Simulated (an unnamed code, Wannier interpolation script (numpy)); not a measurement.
# Strain and the Hall conductivities of CdAg, part 2 of 2

Aim: follow the Hall conductivities of CdAg as the cell is strained.

unnamed code; PBEsol, plane waves, spinors with spin–orbit coupling; Wannier interpolation.

So far. Step 5 (The state with spin–orbit coupling, the unnamed code): The run, held to time reversal, converged; its Fermi energy lies at 16.05 eV on this program's zero. Step 6 (Overlaps and projections): The run wrote the overlaps, projections and energies for the next step.

## 8. SCF on spinors, the unnamed code

Level of this step: PBEsol plane-wave DFT on spinors with spin-orbit coupling, PAW potentials (unnamed code).

The cell is changed (axial strain +0.040, counted from the unstrained cell), and the chain is run anew.

The cell differs from the one that the last finished run ended in (a 4.580 → 4.667 Å, b 3.243 → 3.159 Å, c 3.243 → 3.159 Å, α 51.9 → 54.5°).

input.yaml reads:

```yaml
crystal:
  lattice:
    - [4.66711439, 0.0, 0.0]
    - [0.0, 1.44674398, 2.80822767]
    - [0.0, -1.44674398, 2.80822767]
  atoms:
    - { symbol: Cd, position: [0.5, 0.66055845, 0.66055845] }
    - { symbol: Ag, position: [0.0, 0.33944155, 0.33944155] }
kpoints:
  mp_grid: { grid: [5, 8, 8] }
  band_path:
    path:
      - [0.0, 0.0, 0.0]
      - [0.0, 0.5, 0.5]
      - [0.0, 0.6836472773, 0.3163527227]
      - [0.0, 0.3163527227, -0.3163527227]
      - [0.0, 0.0, 0.0]
      - [0.5, 0.0, 0.0]
    npoints: 15
scf:
  occupations: { method: fermi_dirac, width: 0.05 }
  n_extra_bands: 15
  max_iter: 120
hamiltonian:
  xc: pbesol
magnetization:
  noncollinear: true
  spin_orbit: true
output:
  write_bands: true
  eigenvalues: true
checkpoint:
  write: ck
```

Run with:

```sh
dft run input.yaml --threads 4 --pin off --max-ram 9216MiB --backend cpu --events-out ev --progress --plain --runs-dir out
```

Numbers of over 12 decimals in the logs are rounded to 6 here.

Output:

```text
[...]
Crystal: 2 atoms, lattice volume = 37.923 Å³
Basis set: ecut = 420 eV, 751 PW (Γ)
Bands: 54, of which v1, the nominal top of the filled ones, is band 39 counted from 1 (38 counted from 0)
Symmetry: 4 space group operations + 4 with time reversal
[...]
k-points: 63 of 320 (time reversal used)
Projection manifold: j_resolved (fully-relativistic pseudo-atomic orbitals)
[...]
k-point 0: bands = [... 35 lower, 11.9073, 12.2127, 12.2127, 14.8608, 14.8608, 17.9910, 17.9910, 27.3758, ... 11 higher]
  k-point 1: bands = [... 35 lower, 11.7512, 12.0531, 12.0535, 15.7064, 15.7081, 18.1390, 18.1396, 26.5286, ... 11 higher]
  k-point 2: bands = [... 35 lower, 11.8409, 12.0392, 12.0403, 17.5668, 17.5680, 18.6915, 18.6920, 22.8492, ... 11 higher]
  k-point 62: bands = [... 35 lower, 12.5937, 14.2316, 14.2562, 14.8485, 14.8593, 17.0090, 17.0376, 18.0011, ... 11 higher]
[key lines of the parts left out:]
SCF converged after 9 iterations
Magnetization: |M| = 0.0000 μB,  M = (+0.0000, +0.0000, +0.0000) μB
Free energy (F): -15711.327178 eV
Fermi energy:    16.035990 eV
```

Run time: 6.8 s. Hardware: 4 threads of Intel Xeon Gold 6455B (Sapphire Rapids), shared host; peak memory 0.68 GiB; 26 s of CPU time.

This step gave:

```yaml
fermi_energy: 16.04 eV
```

The run, held to time reversal, converged; its Fermi energy lies at 16.04 eV on this program's zero.

## 9. Wannier functions

The Wannier step is made anew for this run.

Trial orbitals: Cd 5s, Cd 5p, Cd 4d, Ag 5s, Ag 5p and Ag 4d (36 spinor functions). The windows are counted from the Fermi energy of the run before: outer to 35.0 eV above it, frozen to 3.0 eV.

input.yaml, the sections that differ from step 8:

```yaml
kpoints:
  mp_grid: { grid: [5, 8, 8] }
checkpoint:
  read: ck
output:
  wannier:
    kmesh: [3, 5, 5]
    projections:
      - { species: Cd, l: s, shell: 5 }
      - { species: Cd, l: p, shell: 5 }
      - { species: Cd, l: d, shell: 4 }
      - { species: Ag, l: s, shell: 5 }
      - { species: Ag, l: p, shell: 5 }
      - { species: Ag, l: d, shell: 4 }
    seedname: w
    disentanglement: { window: [6.04, 51.02], frozen_window: [6.04, 19.04] }
# crystal, scf, hamiltonian, magnetization: as in step 8
```

Output:

```text
[...]
Crystal: 2 atoms, lattice volume = 37.923 Å³
Basis set: ecut = 420 eV, 751 PW (Γ)
Bands: 54, of which v1, the nominal top of the filled ones, is band 39 counted from 1 (38 counted from 0)
Symmetry: 4 space group operations + 4 with time reversal
[...]
k-points: 63 of 320 (time reversal used)
Projection manifold: j_resolved (fully-relativistic pseudo-atomic orbitals)
[...]
k-point 0: bands = [... 35 lower, 11.9072, 12.2126, 12.2126, 14.8608, 14.8608, 17.9910, 17.9910, 27.3758, ... 11 higher]
  k-point 1: bands = [... 35 lower, 11.7511, 12.0530, 12.0534, 15.7063, 15.7081, 18.1389, 18.1396, 26.5286, ... 11 higher]
  k-point 2: bands = [... 35 lower, 11.8408, 12.0391, 12.0402, 17.5668, 17.5680, 18.6915, 18.6920, 22.8492, ... 11 higher]
  k-point 62: bands = [... 35 lower, 12.5936, 14.2316, 14.2562, 14.8485, 14.8593, 17.0090, 17.0375, 18.0011, ... 11 higher]
[key lines of the parts left out:]
SCF converged after 3 iterations
Magnetization: |M| = 0.0000 μB,  M = (+0.0000, +0.0000, +0.0000) μB
Free energy (F): -15711.327178 eV
Fermi energy:    16.035976 eV
```

It took 14 s on 4 threads; peak memory 0.84 GiB.

The run wrote the overlaps, projections and energies for the next step.

## 10. Sums over the zone

The script again builds its own model from the overlaps and sums it.

berry.in reads:

```
seed = w
model = projections
fermi_energy = 16.03599
temperature = 300
threads = 4
electrons = 23
meshes = 12 20 20  24 40 40  36 60 60
reduce_mesh = true
outer_window = 6.04 50.01
frozen_window = 6.04 19.04
subspace_iterations = 15
spread_steps = 150
start = atomic
l_leaves_out = 2 5  # p shells of the metals
broadening = 0.1
plane = -0.0 -0.5 -0.5  0 1 0  0 0 1
plane_points = 61
node_window = 0.2
node_mesh = 14
bands_file = bands.tsv
path = 0 0 0  0 0.5 0.5  0 0.68364728 0.31635272  0 0.31635272 -0.31635272  0 0 0  0.5 0 0
check_window = 1.5
```

Run with:

```sh
python berry.py berry.in
```

Output:

```text
Wannier interpolation of Berry-phase quantities

 bands 88, functions 36, k-points 75 (3 5 5), neighbours 8
 states in the outer window: 64 to 70; frozen: 22 to 28
 subspace: Omega_I = 25.9956 A^2 after 15 iterations; least singular value of the projections 1.05e-01; spread descent 83 steps; share on the trial orbitals 0.9918
 total spread 36.9842 A^2
   n      centre (A)                     spread (A^2)
   1    2.3336    0.0000    2.9403     1.2096
   2    2.3335    0.0000    2.9403     1.2096
   3    2.3336    0.0000    4.5293     1.1471
   4    2.3336    0.0000    4.5293     1.1471
   5    2.3335    0.0000    3.4859     1.2734
   6    2.3336    0.0000    3.4859     1.2734
[...]
sums are averaged over 8 operations of the point group (4 with time reversal)
 Fermi level of the model for 23 electrons at 300 K: 15.9975 eV (-38 meV from the typed one)

 bands on the path within 1.5 eV of the Fermi level: miss against the run's own, r.m.s. 83.9 meV, largest 252 meV (308 levels)
 model ready after 12 s

 anomalous Hall conductivity at the Fermi level (S/cm)
   mesh            T = 0: yz          zx          xy    |  T: yz          zx          xy       seconds   points summed
   12   20   20          0.0         0.0         0.0  |         0.0         0.0         0.0       2.8      4800
   24   40   40          0.0         0.0         0.0  |         0.0         0.0         0.0       6.2      7875
   36   60   60          0.0         0.0         0.0  |         0.0         0.0         0.0      16.1     22575
 mesh 12 20 20: spin Hall z:xy x:yz y:zx     137.0     112.5     -12.2; orbital     253.9     -31.8     -99.5; Nernst   0.000   0.000   0.000
 mesh 24 40 40: spin Hall z:xy x:yz y:zx      80.4     108.6     -38.7; orbital     274.1     -13.3     -93.7; Nernst   0.000   0.000   0.000
 mesh 36 60 60: spin Hall z:xy x:yz y:zx      19.2     100.4     -23.4; orbital     275.4     -15.2     -95.8; Nernst   0.000   0.000   0.000
 largest part removed by the averaging on the shifted mesh 12 20 20 (noise of model and mesh): ahc 28, shc 67, ohc 3

 at the Fermi level, T = 300 K: states below 23.000, density of states 0.618 /eV a cell
[...]
plasma energies xx yy zz (eV):    8.733    8.904    8.780
[...]
spin Hall conductivity ((hbar/e) S/cm); rows current, columns field
   x         0.0        0.0        0.0
             0.0        0.0      100.4
             0.0      142.9        0.0
   y         0.0        0.0       76.9
             0.0        0.0        0.0
           -23.4        0.0        0.0
   z         0.0       19.2        0.0
           -61.0        0.0        0.0
             0.0        0.0        0.0
 orbital (atom-centred) Hall conductivity ((hbar/e) S/cm); rows current, columns field
   x         0.0        0.0        0.0
             0.0        0.0      -15.2
             0.0      -20.1        0.0
   y         0.0        0.0     -142.9
             0.0        0.0        0.0
           -95.8        0.0        0.0
   z         0.0      275.4        0.0
             6.4        0.0        0.0
             0.0        0.0        0.0
 Berry curvature dipole D_ab:   0.0000   0.0172   0.0000   0.0077   0.0000   0.0000   0.0000   0.0000   0.0000

[...]
curvature map on 61 x 61 points: largest |Omega| x y z (A^2)      113.7        4.9       10.2

 touching points of neighbouring bands within 0.2 eV: 6 found (1 s; the search isn't exhaustive)
    k (fractional)              lower band  E-EF (eV)  Chern number
   0.0000   0.1640   0.1640       23      -0.007 line or unresolved
   0.0000  -0.4179  -0.4101       23       0.091 line or unresolved
  -0.4069   0.0273  -0.4833       23      -0.088 line or unresolved
  -0.4069  -0.4833   0.0273       23      -0.088 line or unresolved
   0.4069  -0.0273   0.4833       23      -0.088 line or unresolved
   0.4069   0.4833  -0.0273       23      -0.088 line or unresolved

 done after 43 s
```

Wall time 43 s (4 threads); peak memory 0.42 GiB.

The model misses the run's bands near the Fermi energy by more than 50 meV r.m.s. or 400 meV, so its sums are not taken as properties.

This step gave:

```
least singular value of the projections            : 0.1055
miss along the path near the Fermi energy, r.m.s.  : 0.08386 eV
miss along the path near the Fermi energy, largest : 0.2523 eV
```

## 11. What came out

* comparison: none obtained

**Reading.** Fewer than two runs gave values that stand (unstrained: the model missed its limits, axial strain +0.080: the model missed its limits and axial strain +0.040: the model missed its limits), so the series gives no comparison.

[Logs and program files are shortened in this print: banners, set-up blocks, solver, clock and traceback lines can be left out without a mark of their own.]

[Logs are printed without paths, hosts, clocks, repeated set-up lines and the standing remarks that a program may print on its own settings, such as how far it seeks lower states.]

[Hosts, paths, dates, database ids (printed as entryN), source tags and the programs' standing remarks are cut or masked in the printed files.]

[Where a cell is said to come from a database of computed structures, the database is the Materials Project.]

[Lattice constants of own cells that a recipe calls measured were typed without a cited source.]
